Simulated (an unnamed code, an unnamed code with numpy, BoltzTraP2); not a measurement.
# Carriers in VCl2O, part 2 of 3

Wanted: the gap, valleys, effective masses and constant-relaxation-time transport of VCl2O.

unnamed code; DFT LDA+U, scalar-relativistic, plane waves, PAW.

So far, gap on the ground-state mesh (eV): step 2 (a first look on a coarse mesh) 1.66; step 3 (rough relaxation) 1.65; step 4 (relaxation) 1.64; step 5 (tighter thresholds) 1.64; step 6 (band mesh and path) 1.64. The relaxed cell has a, b, c = 3.409, 11.326, 3.638 Å (conventional setting).

### 7. Locating the extrema

An extremum need not lie on a mesh point. Small steps around each candidate give slope and curvature, and a Newton step moves towards the true extremum.

File input.yaml:

```yaml
crystal:
  lattice:
    - [-1.7043102143, 5.6629686708, 1.8187865877]
    - [1.7043102143, -5.6629686708, 1.8187865877]
    - [1.7043102143, 5.6629686708, -1.8187865877]
  atoms:
    - { symbol: V, position: [0.9345475495, 0.9345475495, 0.0], spin: 0.82 }
    - { symbol: Cl, position: [0.8561079855, 0.4985369398, 0.3575710456] }
    - { symbol: Cl, position: [0.1409658942, 0.4985369398, 0.6424289544] }
    - { symbol: O, position: [0.4836935709, 0.4836935709, 0.0], spin: -0.12 }
kpoints:
  mp_grid: { grid: [12, 12, 12] }
hamiltonian:
  xc: lda
  hubbard: { sites: [{ species: V, l: d, u_eff: 3.25 }] }
scf:
  occupations: { method: gaussian, width: 0.01 }
  n_extra_bands: 10
output:
  eigenvalues: true
  populations: true
  eigenstates:
    kpoints:
      - [0.25, -0.25, -0.25]
      - [0.229495781, -0.229495781, -0.229495781]
      - [0.318130055, -0.318130055, -0.181869945]
      - [0.271881461, -0.228118539, -0.271881461]
      - [0.283676552, -0.283676552, -0.187326104]
      - [0.187326104, -0.187326104, -0.283676552]
      - [0.250973858, -0.220028798, -0.250973858]
      - [0.220028798, -0.250973858, -0.220028798]
      [... 49 more points cut here ...]
magnetization:
  spin_polarized: true
checkpoint:
  read: start.run
  write: ck
  compress: false
  write_wavefunctions: false
  write_every: 100000
```

Run with:

```console
dft run input.yaml --threads 2 --pin off --max-ram 5120MiB --backend cpu --events-out ev --progress --plain --runs-dir out
```

It took 20 s on 2 threads of Intel Xeon 6975P-C (Granite Rapids), shared host; peak memory 1.3 GiB; 40 s of CPU time.

The cell carries a net spin moment of 1.00 μB and an absolute one of 1.40 μB.

### 8. Search between mesh points

input.yaml, the sections that differ from step 7:

```yaml
output:
  eigenvalues: true
  populations: true
  eigenstates:
    kpoints:
      - [0.244148259, -0.244148259, -0.244148259]
      - [0.237313519, -0.237313519, -0.237313519]
      - [0.266858277, -0.266858277, -0.22143824]
      - [0.251442079, -0.236854438, -0.251442079]
      - [0.255373776, -0.255373776, -0.22325696]
      - [0.22325696, -0.22325696, -0.255373776]
      - [0.244472878, -0.234157858, -0.244472878]
      - [0.234157858, -0.244472878, -0.234157858]
      [... 49 more points cut here ...]
# crystal, kpoints, hamiltonian, scf, magnetization, checkpoint: as in step 7
```

Elapsed: 20 s, on 2 threads; peak memory 1.3 GiB.

The cell carries a net spin moment of 1.00 μB and an absolute one of 1.40 μB.

### 9. Curvature at the band edges

Central differences along 13 directions give the curvature at each extremum. Two step lengths are used, which the caption names.

input.yaml, the sections that differ from step 8:

```yaml
output:
  eigenvalues: true
  populations: true
  eigenstates:
    kpoints:
      - [0.244148752, -0.244148752, -0.244148752]
      - [0.241978757, -0.241978757, -0.241978757]
      - [0.251359067, -0.251359067, -0.236938436]
      - [0.246464503, -0.241833001, -0.246464503]
      - [0.247712797, -0.247712797, -0.23751587]
      - [0.23751587, -0.23751587, -0.247712797]
      - [0.244251817, -0.24097685, -0.244251817]
      - [0.24097685, -0.244251817, -0.24097685]
      [... 204 more points cut here ...]
# crystal, kpoints, hamiltonian, scf, magnetization, checkpoint: as in step 8
```

The job ended after 30 s (2 threads; peak memory 1.3 GiB; 58 s of CPU time).

Numbers from this step:

- gap: 1.630 eV
- least direct gap at the extrema: 1.913 eV

Principal masses from central differences at 0.008 and 0.03 1/Å; none where several bands meet, where no mass tensor could be fitted or where the gap at the point is too small for a parabola. Band extrema:

```tsv
band	point	k1	k2	k3	valleys in the zone	degeneracy	E - E_VBM (eV)	direct gap there (eV)	m1 (m_e)	m2 (m_e)	m3 (m_e)	DOS mass of one valley (m_e)	conductivity mass (m_e)	non-parabolicity (1/eV)
conduction	(0.24,-0.24,-0.24)	0.2441	-0.2441	-0.2441	2	1	1.63	2.071	0.44	1.36	29.4	2.6	0.987	-
conduction	X	-0.5	-0.5	-0.5	1	1	1.715	2.042	0.485	1.83	12.4	2.22	1.12	-
valence	(-0.64,0.64,-0.36)	0.3632	-0.3632	-0.3631	2	1	0	1.939	1.01	2.34	2.55	1.82	1.66	-
valence	(0.18,-0.18,0.18)	0.1759	-0.1759	0.1759	2	1	-0.1634	1.913	0.714	1.06	1.21	0.971	0.946	-
```

Cartesian directions of the cell. Directional masses, by row:

```tsv
band	point	branch from the edge	offset from the edge (eV)	m along 100 (m_e)	m along 010 (m_e)	m along 001 (m_e)	m along 110 (m_e)	m along 101 (m_e)	m along 011 (m_e)	m along 111 (m_e)
conduction	(0.24,-0.24,-0.24)	1	0	1.34	24.1	0.435	2.54	0.67	0.876	0.991
conduction	X	1	0	1.81	11.8	0.485	3.24	0.768	0.933	1.12
valence	(-0.64,0.64,-0.36)	1	0	1.01	2.55	2.34	1.45	1.41	2.44	1.66
valence	(0.18,-0.18,0.18)	1	0	1.06	1.21	0.714	1.13	0.854	0.895	0.946
```

The refined gap is 1.630 eV, 12 meV under the value on the ground-state mesh, which misses an extremum.

### 10. Transport from the interpolated bands

The bands are interpolated by star functions and summed on a fine mesh. With rigid bands and one relaxation time τ, the Seebeck coefficient is free of τ and the conductivities scale with it.

This step: DFT LDA+U, scalar-relativistic, plane waves, PAW (unnamed code with numpy post-processing).

Numbers from this step:

```yaml
hole_density_of_states_mass_at_300_k: 2.95 m_e, all valleys
electron_density_of_states_mass_at_300_k: 2.04 m_e, all valleys; rough where light
gap_used: 1.630 eV
```

Rigid bands, constant relaxation time; rows that the mesh does not resolve are left out. Transport, by row, the first 40 of 48 rows:

```tsv
T (K)	doping (cm^-3, + holes)	mu - E_VBM (eV)	S x (uV/K)	S y (uV/K)	S z (uV/K)	sigma/tau x (1/(Ω m s))	sigma/tau y (1/(Ω m s))	sigma/tau z (1/(Ω m s))	kappa_e/tau x (W/(m K s))	kappa_e/tau y (W/(m K s))	kappa_e/tau z (W/(m K s))	S² sigma/tau x (W/(m K² s))	S² sigma/tau y (W/(m K² s))	S² sigma/tau z (W/(m K² s))	R_H, B along z (cm³/C)	Lorenz number (1e-8 V²/K²)	conductivity mass (m_e)	minority/majority carriers	mean S with tau ~ 1/DOS (uV/K)
300	-1.00e21	1.812	-42.5	-25.4	-57.4	1.12e19	1.91e17	5.16e19	6.72e13	1.19e12	3.42e14	2.03e10	1.23e8	1.70e11	-0.00429	2.17	1.34	4.50e-32	-37.7
300	-3.00e20	1.712	-92.4	-120.1	-106.7	4.41e18	7.52e16	1.68e19	2.81e13	3.81e11	1.16e14	3.77e10	1.08e9	1.92e11	-0.00719	2.26	1.19	7.30e-30	-50.4
300	-1.00e20	1.654	-160.3	-201.9	-172.6	1.65e18	2.09e16	5.81e18	9.11e12	1.33e11	3.55e13	4.24e10	8.53e8	1.73e11	-0.00845	1.99	1.13	2.10e-28	-132.5
300	-3.00e19	1.611	-257.3	-292.6	-268.9	5.17e17	6.03e15	1.77e18	2.57e12	3.96e10	9.82e12	3.42e10	5.16e8	1.28e11	-0.029	1.81	1.11	3.60e-27	-235.2
300	-1.00e19	1.58	-350.6	-382.7	-362	1.74e17	2.00e15	5.91e17	8.36e11	1.31e10	3.18e12	2.14e10	2.94e8	7.74e10	-0.097	1.75	1.1	3.60e-26	-329.7
300	-3.00e18	1.548	-453.9	-484.8	-465.2	5.25e16	6.02e14	1.78e17	2.49e11	3.93e9	9.46e11	1.08e10	1.41e8	3.84e10	-0.339	1.73	1.1	4.20e-25	-433.4
300	-1.00e18	1.519	-548.5	-579	-559.7	1.75e16	2.01e14	5.92e16	8.27e10	1.31e9	3.14e11	5.27e9	67300000	1.85e10	-1.03	1.73	1.1	3.80e-24	-528
300	-1.00e17	1.459	-746.8	-777.2	-758.1	1.75e15	2.01e13	5.92e15	8.26e9	1.31e8	3.14e10	9.78e8	12100000	3.40e9	-10.4	1.72	1.1	3.90e-22	-726.4
300	1.00e17	0.1847	910.3	853.5	802.8	2.32e15	6.23e14	3.72e14	1.63e10	3.67e9	2.09e9	1.92e9	4.54e8	2.40e8	60.7	2.23	2.55	3.90e-22	751.6
300	1.00e18	0.1252	712	655.2	604.5	2.32e16	6.23e15	3.72e15	1.63e11	3.67e10	2.09e10	1.17e10	2.67e9	1.36e9	6.07	2.22	2.55	3.90e-24	553.3
300	3.00e18	0.0967	617.6	560.8	510.2	6.94e16	1.87e16	1.11e16	4.89e11	1.10e11	6.25e10	2.65e10	5.87e9	2.89e9	2.02	2.22	2.56	4.30e-25	459
300	1.00e19	0.0653	514.8	458.1	407.6	2.31e17	6.18e16	3.65e16	1.62e12	3.64e11	2.08e11	6.13e10	1.30e10	6.07e9	0.607	2.22	2.56	3.80e-26	356.3
300	3.00e19	0.0362	422.8	366.4	316.3	6.92e17	1.83e17	1.06e17	4.77e12	1.07e12	6.16e11	1.24e11	2.45e10	1.06e10	0.202	2.2	2.59	4.10e-27	264.6
300	1.00e20	0.0027	327	271.8	223.8	2.29e18	5.78e17	3.13e17	1.50e13	3.38e12	1.98e12	2.45e11	4.27e10	1.57e10	0.06	2.13	2.65	3.40e-28	170.8
300	3.00e20	-0.0309	246.7	196.4	156.8	6.79e18	1.55e18	7.25e17	3.96e13	8.89e12	5.43e12	4.13e11	5.97e10	1.78e10	0.0196	1.98	2.8	3.10e-29	101.4
300	1.00e21	-0.0746	161.1	126.6	124	2.19e19	4.06e18	1.51e18	1.09e14	2.29e13	1.46e13	5.68e11	6.50e10	2.32e10	0.00555	1.77	3.08	1.70e-30	71.4
600	-1.00e21	1.8	-64.7	-68.7	-103.6	9.64e18	1.67e17	4.95e19	8.34e13	1.83e12	6.00e14	4.03e10	7.89e8	5.31e11	-0.00345	1.93	1.43	5.00e-16	-58.3
600	-3.00e20	1.683	-152.4	-164.7	-181.4	3.76e18	6.34e16	1.60e19	3.30e13	5.25e11	1.88e14	8.74e10	1.72e9	5.26e11	-0.0091	1.86	1.28	1.60e-14	-119.7
600	-1.00e20	1.607	-238	-259.3	-264.6	1.37e18	2.13e16	5.47e18	1.17e13	1.74e11	6.28e13	7.75e10	1.43e9	3.83e11	-0.0217	1.82	1.23	2.10e-13	-203.2
600	-3.00e19	1.538	-338.5	-362.6	-364	4.23e17	6.36e15	1.66e18	3.56e12	5.24e10	1.87e13	4.85e10	8.36e8	2.19e11	-0.0661	1.79	1.22	2.70e-12	-304.2
600	-1.00e19	1.479	-432.2	-457	-457.5	1.42e17	2.12e15	5.53e17	1.19e12	1.75e10	6.23e12	2.66e10	4.42e8	1.16e11	-0.194	1.78	1.21	2.50e-11	-398.2
600	-3.00e18	1.416	-535.6	-560.6	-560.8	4.29e16	6.34e14	1.66e17	3.57e11	5.25e9	1.87e12	1.23e10	1.99e8	5.23e10	-0.64	1.77	1.21	2.80e-10	-501.7
600	-1.00e18	1.359	-630.2	-655.3	-655.4	1.43e16	2.11e14	5.54e16	1.19e11	1.75e9	6.22e11	5.68e9	90800000	2.38e10	-1.92	1.77	1.21	2.60e-9	-596.3
600	-1.00e17	1.24	-828.6	-853.7	-853.8	1.43e15	2.11e13	5.54e15	1.19e10	1.76e8	6.22e10	9.82e8	15400000	4.04e9	-19.1	1.77	1.21	2.60e-7	-794.7
600	1.00e17	0.4549	999.6	983.4	1007	1.98e15	3.85e14	1.98e14	1.47e10	4.26e9	3.62e9	1.98e9	3.72e8	2.01e8	54	1.46	3.29	2.60e-7	904.3
600	1.00e18	0.3358	801.2	785	808.3	1.98e16	3.85e15	1.98e15	1.47e11	4.26e10	3.61e10	1.27e10	2.37e9	1.29e9	5.4	1.46	3.29	2.60e-9	706
600	3.00e18	0.279	706.5	690.4	713.8	5.95e16	1.15e16	5.93e15	4.40e11	1.28e11	1.08e11	2.97e10	5.50e9	3.02e9	1.8	1.46	3.3	2.80e-10	611.4
600	1.00e19	0.2166	602.8	586.8	610.5	1.98e17	3.84e16	1.97e16	1.46e12	4.25e11	3.60e11	7.20e10	1.32e10	7.35e9	0.54	1.46	3.3	2.60e-11	508
600	3.00e19	0.1595	508.3	492.6	517	5.94e17	1.15e17	5.89e16	4.38e12	1.27e12	1.08e12	1.53e11	2.79e10	1.57e10	0.18	1.46	3.3	2.80e-12	414.4
600	1.00e20	0.0962	404.9	390.5	417.2	1.97e18	3.78e17	1.93e17	1.45e13	4.21e12	3.53e12	3.24e11	5.77e10	3.36e10	0.0535	1.46	3.32	2.50e-13	314.2
600	3.00e20	0.0365	311.3	300.2	332.8	5.87e18	1.10e18	5.58e17	4.28e13	1.24e13	1.02e13	5.68e11	9.91e10	6.17e10	0.0175	1.45	3.37	2.60e-14	229.1
600	1.00e21	-0.0354	209.2	208.2	255.8	1.90e19	3.37e18	1.73e18	1.38e14	3.96e13	3.04e13	8.29e11	1.46e11	1.13e11	0.00493	1.44	3.52	2.00e-15	152.9
900	-1.00e21	1.776	-86.3	-109.9	-141.4	7.97e18	1.47e17	4.68e19	8.03e13	2.36e12	7.99e14	5.94e10	1.77e9	9.36e11	-0.00295	1.78	1.54	1.70e-10	-85.3
900	-3.00e20	1.638	-184.8	-203.1	-229.6	3.07e18	5.32e16	1.50e19	2.93e13	6.79e11	2.44e14	1.05e11	2.19e9	7.91e11	-0.00956	1.68	1.4	3.30e-9	-165.7
900	-1.00e20	1.539	-276.6	-296.5	-318.6	1.10e18	1.84e16	5.10e18	1.04e13	2.22e11	8.19e13	8.42e10	1.62e9	5.18e11	-0.0262	1.65	1.36	3.60e-8	-253.2
900	-3.00e19	1.44	-379.1	-399.9	-420.2	3.39e17	5.59e15	1.54e18	3.17e12	6.64e10	2.46e13	4.87e10	8.94e8	2.72e11	-0.084	1.64	1.34	4.20e-7	-354.6
900	-1.00e19	1.353	-473.4	-494.3	-514.2	1.14e17	1.87e15	5.15e17	1.07e12	2.26e10	8.21e12	2.55e10	4.57e8	1.36e11	-0.249	1.64	1.34	3.90e-6	-448.6
900	-3.00e18	1.259	-576.9	-596.5	-617.7	3.43e16	5.62e14	1.55e17	3.29e11	8.54e9	2.46e12	1.14e10	2.00e8	5.90e10	-0.825	1.64	1.34	4.30e-5	-552.1
900	-1.00e18	1.174	-670.4	-677.5	-712.3	1.14e16	1.88e14	5.16e16	1.35e11	7.96e9	8.25e11	5.14e9	86500000	2.62e10	-2.41	1.7	1.34	3.90e-4	-646.6
900	-1.00e17	0.9983	-755.4	-16.7	-904.2	1.25e15	3.20e13	5.36e15	2.71e11	3.43e10	1.22e11	7.14e8	8900	4.38e9	12.9	7.16	-	0.036	-836.2
```

Mean of the diagonal. Table of Seebeck coefficient by p-type doping:

```tsv
p-type doping (cm^-3)	300 K (μV/K)	600 K (μV/K)	900 K (μV/K)
1.0e17	856	996	676
1.0e18	657	798	856
3.0e18	563	704	768
1.0e19	460	600	665
3.0e19	368	506	570
1.0e20	274	404	467
3.0e20	200	315	374
1.0e21	137	224	275
```

The density of states has structure finer than the step of the table below, so its rows give means over 0.1 eV, whole bins alone (the curve runs from -1.5 to 3.12 eV). Peaks (eV: height): -1.08: 4.58, -0.82: 5.90, -0.50: 6.61, 2.18: 2.21, 2.90: 3.31.

The density of states by energy, zero at the valence-band maximum; means over each step:

energy (eV), density of states (states/eV/cell) and a bar:
```
     -1.4       3.59 #################
     -1.3       3.69 ##################
     -1.2       4.18 ####################
     -1.1       4.41 #####################
     -1.0       3.83 ##################
     -0.9       4.64 ######################
     -0.8       5.63 ###########################
     -0.7       4.53 ######################
     -0.6       5.75 ############################
     -0.5       6.24 ##############################
     -0.4       3.92 ###################
     -0.3       3.16 ###############
     -0.2       2.88 ##############
     -0.1       2.46 ############
      0.0       0.11 #
      0.1       0.00 
      0.2       0.00 
      0.3       0.00 
      0.4       0.00 
      0.5       0.00 
      0.6       0.00 
      0.7       0.00 
      0.8       0.00 
      0.9       0.00 
      1.0       0.00 
      1.1       0.00 
      1.2       0.00 
      1.3       0.00 
      1.4       0.00 
      1.5       0.00 
      1.6       0.04 
      1.7       0.28 #
      1.8       0.62 ###
      1.9       0.76 ####
      2.0       1.02 #####
      2.1       1.43 #######
      2.2       1.76 ########
      2.3       1.10 #####
      2.4       0.98 #####
      2.5       1.20 ######
      2.6       1.70 ########
      2.7       1.71 ########
      2.8       2.13 ##########
      2.9       2.88 ##############
      3.0       3.08 ###############
```

Settings: bands on 12×12×12 points, 1671 star functions (5 a point), sums on 72×105×77; no shift of the gap.

### 11. BoltzTraP2

A public code on the same bands checks the own sums.

This step: DFT LDA+U, scalar-relativistic, plane waves, PAW; rigid bands, constant relaxation time (BoltzTraP2 26.3.1).

Run with:

```console
btp2 -vv -n 2 interpolate -m 10 -e -0.1 -E 0.1 boltztrap.boltztrap
btp2 -vv -n 2 integrate interpolation.bt2 200:900:200
```

Elapsed: 5.6 s, on 2 threads; peak memory 1.5 GiB.

(Continued in part 3 of 3.)

[Launcher and loader lines and one remark on files are left out of these logs.]

[Logs are printed without paths, hosts, clocks, repeated set-up lines and the standing remarks that a program may print on its own settings, such as how far it seeks lower states.]

[Hosts, paths, dates, database ids (printed as entryN), source tags and the programs' standing remarks are cut or masked in the printed files.]
